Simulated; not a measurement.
# How the smearing shapes the phonons of ZrRu (Pm-3m)

Does ZrRu (Pm-3m) have a Kohn anomaly or a soft branch that a wide smearing hides?

Main program and level: unnamed code; DFT PBEsol, scalar-relativistic, plane waves, PAW; PAW set soft_1.

## (1) The starting structure

Symmetry: Pm-3m, No. 221, cubic system. The conventional cell has a = 3.253 Å, b = 3.253 Å, c = 3.253 Å, α = 90.00°, β = 90.00°, γ = 90.00°. Zr has 8 Ru at 2.82 Å nearest. Nearest to Ru lie 8 Zr at 2.82 Å. Farther neighbours are not listed.

## (2) Relaxing cell and atoms

Lattice constant and positions set the bands and the force constants, so the cell is relaxed first.

input.yaml

```yaml
crystal:
  lattice:
    - [3.253, 0.0, 0.0]
    - [0.0, 3.253, 0.0]
    - [0.0, 0.0, 3.253]
  atoms:
    - { symbol: Zr, position: [0.5, 0.5, 0.5] }
    - { symbol: Ru, position: [0.0, 0.0, 0.0] }
kpoints:
  mp_grid: { grid: [10, 10, 10] }
hamiltonian:
  xc: pbesol
  pseudopotentials: { kind: paw, paw: { folder: soft_1 }, xc_functional: pbe }
scf:
  occupations: { method: gaussian, width: 0.1 }
output:
  forces: true
  stress: true
  eigenvalues: true
relax:
  adjacent_minimum: "off"
  f_tol: 0.005
  max_steps: 80
  cell: { stress_tol: 0.05 }
```

Run with:

```
$ dft run input.yaml --threads 4 --pin off --max-ram 12288MiB --backend cpu --events-out ev --progress --plain --runs-dir out
```

Numbers of over 12 decimals in the logs are rounded to 6 here.

The log of the run:

```text
[the first part of the log is left out]
  E_xc         = -323.746532
  E_vxc        = -398.203440  (∫ρ·V_xc dr)
  E_paw        = -6350.799068  (= ΣΔE_a)
  E_vpaw       = -383.532335  (= ΣTr[D̂ρ^β])
  E_aug_tail   = 0.000601  (compensation charges beyond the density's cutoff)
  E_ewald      = -3213.572097
  E_core_change = 0.419018  (= ΣΔE_core)
  E_smearing   = -0.003062  (= −TS)
  E_closure    = -0.000000  (closes the sum)
  Σ components = -9946.480490   (vs F -9946.480490, Δ=0.00e0)
--- Forces (eV/Å), atoms counted from 1 ---
  atom   1  Zr    -0.00000000     0.00000000     0.00000000
  atom   2  Ru    -0.00000000     0.00000000    -0.00000000
  max |Σ_I F_I| component: 1.31e-29 eV/Å
--- Stress (GPa, compression-positive) ---
       -0.006589      -0.000000      -0.000000
       -0.000000      -0.006589       0.000000
       -0.000000       0.000000      -0.006589
  P = ⅓ Tr σ = -0.0066 GPa (-0.066 kbar)
--- Band table (eV; the first three rows and the last of 56) ---
  k-point 0: bands = ["-53.4469", "-29.6183", "-23.4524", "-23.4524", "-23.4524", "-7.4782", "-7.4782", "-7.4782", "12.2501", "14.1134", "14.1134", "17.4146", "17.4146", "17.4146", "20.8901", "20.8901", "24.0639", "24.0639"]
  k-point 1: bands = ["-53.4464", "-29.6154", "-23.4584", "-23.4514", "-23.4514", "-7.5334", "-7.4766", "-7.4766", "12.4645", "14.2136", "14.2841", "17.3946", "17.3946", "17.4725", "20.6498", "20.9771", "23.3784", "23.3784"]
  k-point 2: bands = ["-53.4450", "-29.6077", "-23.4740", "-23.4487", "-23.4487", "-7.6754", "-7.4725", "-7.4725", "13.0699", "14.5065", "14.7415", "17.3546", "17.3546", "17.6335", "20.0101", "21.1680", "22.1968", "22.1968"]
  k-point 55: bands = ["-53.4308", "-29.4863", "-23.5205", "-23.5205", "-23.5205", "-7.9109", "-7.9109", "-7.9109", "16.3522", "16.3522", "16.3522", "17.1070", "17.1070", "17.1070", "19.1685", "19.1685", "24.4565", "24.4565"]
--- Relaxed structure (4 steps of the walk, 3 accepted, 1 SCFs on fresh bases) ---
  F+E_penalty+E_count = -9946.48049006 eV   max|allowed force component| = 3.287e-30 eV/Å   (the final SCF, on the basis selected at the relaxed cell)
  cell:  # Å, volume = 33.7813 Å³
    - [3.232650, 0, 0]
    - [0, 3.232650, 0]
    - [0, 0, 3.232650]
  atoms:
    - { symbol: Zr, position: [0.500000, 0.500000, 0.500000] }
    - { symbol: Ru, position: [0, 0, 0] }
```

Run time: 3.4 s. Hardware: 4 threads of Arm Neoverse V1, shared host; peak memory 0.35 GiB.

The steps of the relaxation:

| step | energy less that of the first step (eV) | largest force component (eV/Å) | pressure (GPa) | volume (Å³) |
| --- | --- | --- | --- | --- |
| 1 | 0.0000 | 0.0000 | -3.63 | 34.42 |
| 2 | 0.0384 | 0.0000 | 10.13 | 32.25 |
| 3 | -0.0076 | 0.0000 | -0.24 | 33.82 |
| 4 | -0.0077 | 0.0000 | 0.00 | 33.78 |
| 5 | -0.0074 | 0.0000 | -0.01 | 33.78 |

The log counts 1 steps on a newly chosen plane-wave basis, not all of them marked here; energy and pressure can jump at such steps. Relaxation step 2 was tried and not accepted.

| conventional cell, symmetrised | before | after | change |
| --- | --- | --- | --- |
| a (Å) | 3.253 | 3.233 | -0.6 % |
| b (Å) | 3.253 | 3.233 | -0.6 % |
| c (Å) | 3.253 | 3.233 | -0.6 % |
| volume (Å³/atom) | 17.21 | 16.89 | -1.9 % |

Final coordinates:

```
Zr Ru
1.0
     3.23265    0.00000    0.00000
     0.00000    3.23265    0.00000
     0.00000    0.00000    3.23265
Zr Ru
1 1
Direct
  0.50000 0.50000 0.50000
  0.00000 0.00000 0.00000
```

Numbers from this step:

```yaml
pressure: -0.006589 GPa
volume_per_atom: 16.89 Å³/atom
metallic_on_mesh: yes
gap_on_the_k_mesh: 0 eV
```

The largest force is now zero by symmetry and the largest stress component 0.0066 GPa, small enough for phonons.

## (3) Phonons along a line: Fermi–Dirac smearing of 0.1 eV

Each wavevector is solved by itself, so no interpolation smooths a dip of the branch.

input.yaml

```yaml
crystal:
  lattice:
    - [3.2326499095, 0.0, 0.0]
    - [0.0, 3.2326499095, 0.0]
    - [0.0, 0.0, 3.2326499095]
  atoms:
    - { symbol: Zr, position: [0.5, 0.5, 0.5] }
    - { symbol: Ru, position: [0.0, 0.0, 0.0] }
kpoints:
  mp_grid: { grid: [16, 16, 16] }
hamiltonian:
  xc: pbesol
  pseudopotentials: { kind: paw, paw: { folder: soft_1 }, xc_functional: pbe }
scf:
  occupations: { method: fermi_dirac, width: 0.1 }
output:
  eigenvalues: true
phonons:
  method: dfpt
  qpoints:
    - [0, 0, 0]
    - [0.0, 0.0625, 0.0]
    - [0.0, 0.1875, 0.0]
    - [0.0, 0.3125, 0.0]
    - [0.0, 0.4375, 0.0]
```

The log of the run:

```text
[...]
Crystal: 2 atoms, lattice volume = 33.781 Å³
Basis set: ecut = 420 eV, 691 PW (Γ), exchange–correlation on 48×48×48 points (8 copies of the dense FFT grid, shifted against one another)
Bands: 18, of which v1, the nominal top of the filled ones, is band 14 counted from 1 (13 counted from 0)
Symmetry: 48 space group operations
k-points: 165 of 4096
[...]
SCF iter   1: F=—  HF=-9951.632532 eV  |F-HF|=—  |Δ(HF+E_count)|=         —  Δρ=2.67e-1  dr2=4.22e1  ethr=3.10e-3  ⟨swp⟩=4.7  Hψ=12169  notcnv=0
[...]
SCF iter  10: F=-9946.489279 eV  HF=-9946.489279 eV  |F-HF|=3.64e-12  |Δ(HF+E_count)|=  5.82e-11  Δρ=9.28e-8  dr2=1.92e-12  ethr=1.00e-12  ⟨swp⟩=3.5  Hψ=14091  notcnv=0
SCF 1 converged in 10 iterations: F = -9946.489279 eV  dr2 = 1.92e-12
[...]
NSCF: frozen V_eff on 165 k-points
[...]
DFPT response loops at q = (0, 0, 0) (fractional): preconditioner auto → Kerker (q_TF=auto, 2.644 Å⁻¹) (partly filled bands, converged f_vac=0.000); β = 1.00, the filter's whole step (`scf.mixing.beta` (0.50) is not read by the response loops under this deck's `scf.mixing.preconditioner`; to damp them name `kerker` or `kerker_dos`, under which they read `scf.mixing.beta`, and type it under 1.00, their step now; both keys bind the ground state too); Broyden in place of MSR1
[...]
SCF converged after 10 iterations
Free energy (F): -9946.489279 eV
[...]
Internal energy: -9946.467940 eV  (E = F + TS)
E sigma→0 (E₀):  -9946.478609 eV
Entropy (-TS):   -0.021339 eV (-10.669 meV/atom)
Fermi energy:    19.071884 eV
[...]
--- Band table (eV; the first three rows and the last of 165) ---
  k-point 0: bands = [... 10 lower, 14.1201, 17.4267, 17.4267, 17.4267, 20.8962, 20.8962, 24.0659, 24.0659]
  k-point 1: bands = [... 10 lower, 14.1879, 17.4185, 17.4185, 17.4496, 20.8004, 20.9314, 23.7609, 23.7609]
  k-point 2: bands = [... 10 lower, 14.3830, 17.3971, 17.3971, 17.5165, 20.5264, 21.0278, 23.0914, 23.0914]
  k-point 164: bands = [... 10 lower, 16.3631, 17.1069, 17.1069, 17.1069, 19.1871, 19.1871, 24.4543, 24.4543]
--- Phonons (Γ-DFPT): 2 representative perturbations + reference (Σ response iterations 6) ---
  ASR residual: 5.554e-4 → 0.000e0 eV/Å²; symmetrization residual: 2.170e-6 eV/Å²
  ASR residual per site (eV/Å²): 2.94e-4 5.55e-4
  Γ frequencies (cm⁻¹): 0.00 0.00 0.00 189.75 189.75 189.75
  non-analytic LO–TO correction: not included (Born effective charges unavailable; polar crystals: no LO–TO splitting at Γ)
--- Phonons (arbitrary-q DFPT): 5 explicit q-points ---
  q = [0, 0, 0] (of the zone-centre solve; hermiticity 6.83e-7, symmetrization 6.38e-13): 0.00 0.00 0.00 189.75 189.75 189.75
  q = [0, 0.0625, 0] (4 solved perturbations in 4032 linear systems a pass and spin channel, the states on 1296 of 4096 k-point pairs; hermiticity 1.54e-6, symmetrization 2.70e-11): 17.25 17.25 38.88 189.08 189.08 194.41
[...]
sum rule: each row above includes the acoustic sum rule's correction from the zone centre's row sums; it moved no ω² by more than (1.22 cm⁻¹)²
```

Run time: 3.9 min. Hardware: 4 threads; peak memory 2 GiB.

Each wavevector solved by linear response. Table of frequency by |q| along the line:

| \|q\| along the line (Å⁻¹) | mode 1 = mode 2 (cm⁻¹) | mode 3 (cm⁻¹) | mode 4 (cm⁻¹) | mode 5 (cm⁻¹) | mode 6 (cm⁻¹) |
| --- | --- | --- | --- | --- | --- |
| 0.000 | 0 | 0 | 190 | 190 | 190 |
| 0.121 | 17.2 | 38.9 | 189 | 189 | 194 |
| 0.364 | 51.1 | 109 | 183 | 183 | 215 |
| 0.607 | 83.6 | 159 | 171 | 171 | 246 |
| 0.850 | 108 | 158 | 158 | 184 | 274 |

## (4) Wavevectors along a line: Fermi–Dirac smearing of 0.25 eV

The smearing blurs the Fermi surface that screens the phonons; a Fermi–Dirac width is an electronic temperature.

input.yaml: that of step 3 with these lines changed.

```diff
@@ -14,3 +14,3 @@
 scf:
-  occupations: { method: fermi_dirac, width: 0.1 }
+  occupations: { method: fermi_dirac, width: 0.25 }
 output:
```

Wider smearing eases the sum over k-points of a metal but moves the result away from its zero-temperature value.

The log of the run:

```text
band count auto-derived: 19 (N_el = 28.0; filled up to band 14; 18 by the electrons, moments and atoms)
[...]
Crystal: 2 atoms, lattice volume = 33.781 Å³
Basis set: ecut = 420 eV, 691 PW (Γ), exchange–correlation on 48×48×48 points (8 copies of the dense FFT grid, shifted against one another)
Bands: 19, of which v1, the nominal top of the filled ones, is band 14 counted from 1 (13 counted from 0)
[... 1 set-up line as in the run before ...]
k-points: 165 of 4096
[...]
SCF iter   1: F=—  HF=-9951.732581 eV  |F-HF|=—  |Δ(HF+E_count)|=         —  Δρ=2.67e-1  dr2=4.24e1  ethr=3.10e-3  ⟨swp⟩=4.7  Hψ=12292  notcnv=0
[...]
SCF iter   2: F=—  HF=-9949.184977 eV  |F-HF|=—  |Δ(HF+E_count)|=    2.55e0  Δρ=1.92e-1  dr2=2.33e1  ethr=3.10e-3  ⟨swp⟩=5.0  Hψ=22932  notcnv=0  defer=1
automatic band count: the SCF goes on with 24 bands, as 19 were too few: they end inside the smearing window of the response
SCF iter   3: F=—  HF=-9946.595988 eV  |F-HF|=—  |Δ(HF+E_count)|=    2.59e0  Δρ=2.55e-2  dr2=2.60e-1  ethr=3.10e-3  ⟨swp⟩=2.4  Hψ=8192  notcnv=0  defer=78
[...]
SCF iter  10: F=-9946.560763 eV  HF=-9946.560763 eV  |F-HF|=1.82e-12  |Δ(HF+E_count)|=  3.64e-12  Δρ=1.96e-8  dr2=5.85e-14  ethr=1.00e-12  ⟨swp⟩=7.2  Hψ=15879  notcnv=0
the search or the solves at the SCF's close seem to have found levels that the self-consistency loop had missed (the run counts 1). By its estimate they hold under 1e-12 electrons; where the run keeps them, the occupations were computed again with them
SCF 1 converged in 10 iterations: F = -9946.560763 eV  dr2 = 5.85e-14
[...]
SCF converged after 10 iterations
Free energy (F): -9946.560763 eV
[...]
Internal energy: -9946.360818 eV  (E = F + TS)
E sigma→0 (E₀):  -9946.460790 eV
Entropy (-TS):   -0.199945 eV (-99.972 meV/atom)
Fermi energy:    19.002978 eV
[...]
--- Band table (eV; the first three rows and the last of 165) ---
  k-point 0: bands = [... 10 lower, 14.1260, 17.4369, 17.4369, 17.4369, 20.9065, 20.9065, 24.0768, 24.0768, ... 6 higher]
  k-point 1: bands = [... 10 lower, 14.1939, 17.4287, 17.4287, 17.4599, 20.8105, 20.9417, 23.7710, 23.7710, ... 6 higher]
  k-point 2: bands = [... 10 lower, 14.3890, 17.4073, 17.4073, 17.5269, 20.5360, 21.0382, 23.1002, 23.1002, ... 6 higher]
  k-point 164: bands = [... 10 lower, 16.3718, 17.1104, 17.1104, 17.1104, 19.2015, 19.2015, 24.4642, 24.4642, ... 6 higher]
[...]
ASR residual: 1.288e-3 → 0.000e0 eV/Å²; symmetrization residual: 2.054e-6 eV/Å²
  ASR residual per site (eV/Å²): 1.29e-3 7.46e-4
  Γ frequencies (cm⁻¹): 0.00 0.00 0.00 185.90 185.90 185.90
[...]
--- Phonons (arbitrary-q DFPT): 5 explicit q-points ---
[...]
```

Wall time 4.5 min (4 threads); peak memory 2.3 GiB.

Each wavevector solved by linear response. The frequency by |q| along the line:

| \|q\| along the line (Å⁻¹) | mode 1 = mode 2 (cm⁻¹) | mode 3 (cm⁻¹) | mode 4 (cm⁻¹) | mode 5 (cm⁻¹) | mode 6 (cm⁻¹) |
| --- | --- | --- | --- | --- | --- |
| 0.000 | 0 | 0 | 186 | 186 | 186 |
| 0.121 | 16.9 | 37.7 | 185 | 185 | 189 |
| 0.364 | 50.1 | 106 | 179 | 179 | 209 |
| 0.607 | 81.8 | 154 | 167 | 167 | 239 |
| 0.850 | 108 | 151 | 151 | 177 | 265 |

Against step 3 (now smearing width 0.25 eV), the free energy moves by -35.7 meV an atom.

## (5) Phonons along a line: Fermi–Dirac smearing of 0.04 eV

The smearing blurs the Fermi surface that screens the phonons; a Fermi–Dirac width is an electronic temperature.

input.yaml: that of step 4 with these lines changed.

```diff
@@ -14,3 +14,3 @@
 scf:
-  occupations: { method: fermi_dirac, width: 0.25 }
+  occupations: { method: fermi_dirac, width: 0.04 }
 output:
```

Narrower smearing comes nearer the zero-temperature value but asks more of the mesh.

The log of the run:

```text
[...]
Crystal: 2 atoms, lattice volume = 33.781 Å³
Basis set: ecut = 420 eV, 691 PW (Γ), exchange–correlation on 48×48×48 points (8 copies of the dense FFT grid, shifted against one another)
Bands: 18, of which v1, the nominal top of the filled ones, is band 14 counted from 1 (13 counted from 0)
[... 1 set-up line as in the run before ...]
k-points: 165 of 4096
[...]
SCF iter   1: F=—  HF=-9951.616338 eV  |F-HF|=—  |Δ(HF+E_count)|=         —  Δρ=2.67e-1  dr2=4.22e1  ethr=3.10e-3  ⟨swp⟩=5.0  Hψ=12449  notcnv=0
[...]
SCF iter  10: F=-9946.480980 eV  HF=-9946.480980 eV  |F-HF|=1.82e-12  |Δ(HF+E_count)|=  5.64e-11  Δρ=1.02e-7  dr2=2.21e-12  ethr=1.00e-12  ⟨swp⟩=3.5  Hψ=13996  notcnv=0
SCF 1 converged in 10 iterations: F = -9946.480980 eV  dr2 = 2.21e-12
[...]
SCF converged after 10 iterations
Free energy (F): -9946.480980 eV
[...]
Internal energy: -9946.478118 eV  (E = F + TS)
E sigma→0 (E₀):  -9946.479549 eV
Entropy (-TS):   -0.002862 eV (-1.431 meV/atom)
Fermi energy:    19.086155 eV
[...]
--- Band table (eV; the first three rows and the last of 165) ---
  k-point 0: bands = [... 10 lower, 14.1184, 17.4237, 17.4237, 17.4237, 20.8942, 20.8942, 24.0645, 24.0645]
  k-point 1: bands = [... 10 lower, 14.1862, 17.4154, 17.4154, 17.4466, 20.7984, 20.9293, 23.7596, 23.7596]
  k-point 2: bands = [... 10 lower, 14.3813, 17.3941, 17.3941, 17.5134, 20.5246, 21.0257, 23.0902, 23.0902]
  k-point 164: bands = [... 10 lower, 16.3605, 17.1065, 17.1065, 17.1065, 19.1826, 19.1826, 24.4536, 24.4536]
[...]
ASR residual: 3.756e-4 → 0.000e0 eV/Å²; symmetrization residual: 1.812e-6 eV/Å²
  ASR residual per site (eV/Å²): 5.58e-5 3.76e-4
  Γ frequencies (cm⁻¹): 0.00 0.00 0.00 190.37 190.37 190.37
[...]
--- Phonons (arbitrary-q DFPT): 5 explicit q-points ---
[...]
```

It took 3.8 min on 4 threads; peak memory 2 GiB; 15 min of CPU time.

Each wavevector solved by linear response. Frequency against |q| along the line:

| \|q\| along the line (Å⁻¹) | mode 1 = mode 2 (cm⁻¹) | mode 3 (cm⁻¹) | mode 4 (cm⁻¹) | mode 5 (cm⁻¹) | mode 6 (cm⁻¹) |
| --- | --- | --- | --- | --- | --- |
| 0.000 | 0 | 0 | 190 | 190 | 190 |
| 0.121 | 17.3 | 39.1 | 190 | 190 | 196 |
| 0.364 | 51.3 | 109 | 184 | 184 | 216 |
| 0.607 | 83.9 | 159 | 170 | 170 | 246 |
| 0.850 | 107 | 160 | 160 | 184 | 275 |

Against step 3 (now smearing width 0.04 eV), the free energy moves by +4.1 meV an atom.

## (6) Wavevectors along a line: Methfessel–Paxton smearing of 0.2 eV

The smearing blurs the Fermi surface that screens the phonons; a Methfessel–Paxton width blurs it less than a thermal one.

input.yaml: that of step 5 with these lines changed.

```diff
@@ -14,3 +14,3 @@
 scf:
-  occupations: { method: fermi_dirac, width: 0.04 }
+  occupations: { method: methfessel_paxton, width: 0.2 }
 output:
```

The log of the run:

```text
[...]
Crystal: 2 atoms, lattice volume = 33.781 Å³
Basis set: ecut = 420 eV, 691 PW (Γ), exchange–correlation on 48×48×48 points (8 copies of the dense FFT grid, shifted against one another)
Bands: 18, of which v1, the nominal top of the filled ones, is band 14 counted from 1 (13 counted from 0)
[... 1 set-up line as in the run before ...]
k-points: 165 of 4096
[...]
SCF iter   1: F=—  HF=-9951.614128 eV  |F-HF|=—  |Δ(HF+E_count)|=         —  Δρ=2.67e-1  dr2=4.21e1  ethr=3.10e-3  ⟨swp⟩=4.6  Hψ=11902  notcnv=0
[...]
SCF iter  10: F=-9946.479214 eV  HF=-9946.479214 eV  |F-HF|=1.82e-12  |Δ(HF+E_count)|=  5.82e-11  S|Δr|=    0.00e0  Δρ=1.04e-7  dr2=2.33e-12  ethr=1.00e-12  ⟨swp⟩=3.6  Hψ=14057  notcnv=0
SCF 1 converged in 10 iterations: F = -9946.479214 eV  dr2 = 2.33e-12
[...]
SCF converged after 10 iterations
Stability not checked: this state was not tested for a lower state beside it, because cold or Methfessel-Paxton smearing, or corrected tetrahedra, fill the levels in a way that the test cannot read (fill_not_monotonic; see scf.lower_state_search)
Free energy (F): -9946.479214 eV
[...]
Internal energy: -9946.480559 eV  (E = F + TS)
E sigma→0 (E₀):  -9946.479550 eV
Entropy (-TS):   0.001345 eV (0.673 meV/atom)
Fermi energy:    19.087572 eV
[...]
--- Band table (eV; the first three rows and the last of 165) ---
  k-point 0: bands = [... 10 lower, 14.1183, 17.4235, 17.4235, 17.4235, 20.8942, 20.8942, 24.0646, 24.0646]
  k-point 1: bands = [... 10 lower, 14.1861, 17.4153, 17.4153, 17.4464, 20.7984, 20.9293, 23.7597, 23.7597]
  k-point 2: bands = [... 10 lower, 14.3812, 17.3939, 17.3939, 17.5133, 20.5246, 21.0257, 23.0903, 23.0903]
  k-point 164: bands = [... 10 lower, 16.3603, 17.1066, 17.1066, 17.1066, 19.1823, 19.1823, 24.4538, 24.4538]
[...]
ASR residual: 1.569e-4 → 0.000e0 eV/Å²; symmetrization residual: 2.168e-6 eV/Å²
  ASR residual per site (eV/Å²): 2.47e-5 1.57e-4
  Γ frequencies (cm⁻¹): 0.00 0.00 0.00 190.72 190.72 190.72
[...]
--- Phonons (arbitrary-q DFPT): 5 explicit q-points ---
[...]
```

It took 4 min on 4 threads; peak memory 2 GiB.

Each wavevector solved by linear response. Table of frequency by |q| along the line:

| \|q\| along the line (Å⁻¹) | mode 1 = mode 2 (cm⁻¹) | mode 3 (cm⁻¹) | mode 4 (cm⁻¹) | mode 5 (cm⁻¹) | mode 6 (cm⁻¹) |
| --- | --- | --- | --- | --- | --- |
| 0.000 | 0 | 0 | 191 | 191 | 191 |
| 0.121 | 17.3 | 39.2 | 190 | 190 | 196 |
| 0.364 | 51.3 | 109 | 184 | 184 | 216 |
| 0.607 | 84.0 | 159 | 171 | 171 | 246 |
| 0.850 | 107 | 160 | 160 | 184 | 276 |

Against step 3 (now occupations Methfessel-Paxton and smearing width 0.2 eV), the free energy moves by +5.0 meV an atom.

## (7) The lowest branch at each setting

The lowest frequency by |q| along the line:

| \|q\| along the line (Å⁻¹) | fermi dirac 0.1 eV, k 16x16x16 (cm⁻¹) | fermi dirac 0.25 eV, k 16x16x16 (cm⁻¹) | fermi dirac 0.04 eV, k 16x16x16 (cm⁻¹) | methfessel paxton 0.2 eV, k 16x16x16 (cm⁻¹) |
| --- | --- | --- | --- | --- |
| 0.000 | 0 | 0 | 0 | 0 |
| 0.121 | 17.2 | 16.9 | 17.3 | 17.3 |
| 0.364 | 51.1 | 50.1 | 51.3 | 51.3 |
| 0.607 | 83.6 | 81.8 | 83.9 | 84.0 |
| 0.850 | 108 | 108 | 107 | 107 |

## (8) Outcome

| Item | Value |
| --- | --- |
| phonon run of the rows without a label of their own | PBEsol, k 16×16×16 |
| lowest branch at the last solved point, Fermi–Dirac 0.1 eV | 108 cm⁻¹ at \|q\| = 0.850 Å⁻¹ |
| lowest branch at the last solved point, Fermi–Dirac 0.25 eV | 108 cm⁻¹ at \|q\| = 0.850 Å⁻¹ |
| lowest branch at the last solved point, Fermi–Dirac 0.04 eV | 107 cm⁻¹ at \|q\| = 0.850 Å⁻¹ |
| lowest branch at the last solved point, Methfessel–Paxton 0.2 eV | 107 cm⁻¹ at \|q\| = 0.850 Å⁻¹ |

What this shows: No branch softens by more than 4 % of the top frequency as the smearing narrows, so no anomaly that hangs on the smearing shows at these points. The line holds 5 wavevectors, so a narrow dip between them would be missed. Between Fermi–Dirac 0.25 eV and Fermi–Dirac 0.04 eV the largest change, with modes counted by rank of frequency, is in mode 6 at |q| = 0.850 Å⁻¹, from 265 to 275 cm⁻¹. Where branches cross, a count by rank can hide a softening. At the narrowest width the k mesh may not resolve the Fermi surface, so part of the change can be mesh noise. The PAW files were made for PBE; under other functionals the run regenerates their frozen core.

[Logs are printed without paths, hosts, clocks, repeated set-up lines and the standing remarks that a program may print on its own settings, such as how far it seeks lower states.]

[Hosts, paths, dates, database ids (printed as entryN), source tags and the programs' standing remarks are cut or masked in the printed files.]
